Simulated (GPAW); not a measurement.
InS (Pnnm), treated twice.

The database entry behind the starting cell differs from later determinations by our own check (old, unrefined inner coordinates), so it need not match the best structure at ambient conditions.

```
In S
1.0
     4.44300    0.00000    0.00000
     0.00000   10.64200    0.00000
     0.00000    0.00000    3.94000
In S
4 4
Direct
  0.12500 0.12100 0.00000
  0.87500 0.87900 0.00000
  0.62500 0.37900 0.50000
  0.37500 0.62100 0.50000
  0.99500 0.35500 0.00000
  0.00500 0.64500 0.00000
  0.49500 0.14500 0.50000
  0.50500 0.85500 0.50000
```

The cell and positions come from the Crystallography Open Database and are kept as given unless a step says otherwise.

The first (GPAW, G0W0 on LDA, PAW, 4×2×4 mesh, 196 bands, screening to 60 eV, Godby-Needs plasmon pole) moved the gap on the mesh from 1.03 eV to 1.81 eV.

Q: What gap does the second give (GPAW, G0W0 on LDA, extrapolated in the cutoff, PAW, 4×2×4 mesh, screening to 100 eV, Godby-Needs plasmon pole)?

1.78 eV, that is −0.03 eV from the first. 

These stock PAW sets were not made for GW.

In the G0W0, extrapolated in the cutoff run levels were corrected at 3 k points alone, so a gap called «on the mesh» is the least over those, and an edge elsewhere would be missed.

Wall times in the study that this comes from, which may hold more runs than are used here (GPAW, LDA, InS, 8 atoms, cutoff 450 eV), all on 8 MPI ranks of Intel Xeon Platinum 8259CL at 2.50GHz (Skylake/Cascade Lake), shared host:

| run | k-mesh | bands | screening cutoff | frequencies | wall time |
| --- | --- | --- | --- | --- | --- |
| SCF | 6×2×6 | – | – | – | 32 s |
| states at fixed density | 4×2×4 | 433 | – | – | 3.2 min |
| G0W0 | 4×2×4 | 196 | 60 eV | plasmon pole | 3.6 min |
| G0W0 | 4×2×4 | – | 100 eV | plasmon pole | 18 min |

Each time is that of one step. Some steps read the files of earlier runs, which need not all be listed here.

[Paths, hosts, dates, memory and timing lines, banners, echoed tables and standing remarks are left out of the program output.]

[Logs are printed without paths, hosts, clocks, repeated set-up lines and the standing remarks that a program may print on its own settings, such as how far it seeks lower states.]

[Runs of the session that timed out or met a known fault of the program may be left out.]

[Hosts, paths, dates, database ids (printed as entryN), source tags and the programs' standing remarks are cut or masked in the printed files.]
